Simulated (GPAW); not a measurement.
PbF2 (Fm-3m): refractive index against wavelength

The refractive index of PbF2 (Fm-3m) below the direct gap (4.56 eV on the mesh) is read from one computed spectrum, n = √(Re ε).

Cell: a, b, c = 4.191, 4.191, 4.191 Å (primitive vectors), 3 atoms.

Method: GPAW 26.7.0, PBE, RPA, k-mesh 9×9×9, local fields up to 50 eV, Lorentzian half width 0.15 eV.

Launch of the response step: `OMP_NUM_THREADS=1 python df.py`. The run took 90 s, its band step included, on 1 thread of Arm Neoverse V1, on a shared host.

| wavelength (nm) | photon energy E (eV) | n |
| --- | --- | --- |
| 1064 | 1.165 | 1.7943 |
| 850 | 1.459 | 1.8027 |
| 700 | 1.771 | 1.8142 |
| 633 | 1.959 | 1.8224 |
| 532 | 2.331 | 1.8424 |
| 450 | 2.755 | ? |
| 405 | 3.061 | 1.8999 |

In the single-oscillator model n² − 1 = E₀E_d/(E₀² − E²), so 1/(n² − 1) = E₀/E_d − E²/(E₀E_d) is linear in E².

Working, on the rows shown:

| x = E² (eV²) | y = 1/(n² − 1) |
| --- | --- |
| 1.35784 | 0.450549 |
| 2.12762 | 0.444498 |
| 3.13716 | 0.436429 |
| 3.83641 | 0.430822 |
| 5.43137 | 0.417635 |
| 9.37179 | 0.383198 |

Means: x̄ = 4.2104, ȳ = 0.42719. Σ(x − x̄)(y − ȳ) = -0.3527, Σ(x − x̄)² = 41.9. Slope = -0.3527 / 41.9 = -0.008418; intercept = ȳ − slope · x̄ = 0.46263. Turned back into n, the line misses the rows shown by at most 0.0011.

Q: Predict the last column of the withheld row from the fit.

A: At x = 7.5912 the line gives y = 0.39873, that is 1.8730. The run gave 1.8723, so the interpolation is off by 0.00066, 0.6 % of the range in the table.

Refitted with all rows, the slope is -0.008396 and the intercept 0.46258. These give E₀ = √(intercept/−slope) = 7.42 eV and E_d = E₀/intercept = 16.0 eV; E₀ is 1.6 times the direct gap. The electronic limit at long wavelengths, without lattice vibrations, is n = √(1 + 1/intercept) = 1.778. The cell comes from an older database entry, whose edges can be off by a per cent or so. Excitons are left out. The values come from a sum over the points of one k-mesh and carry its error, which grows as the direct gap shrinks. This version of GPAW has incomplete matrix elements in the optical limit, which can lower ε − 1 by up to a tenth where first-row anions or d states rule. Spin-orbit coupling is left out.
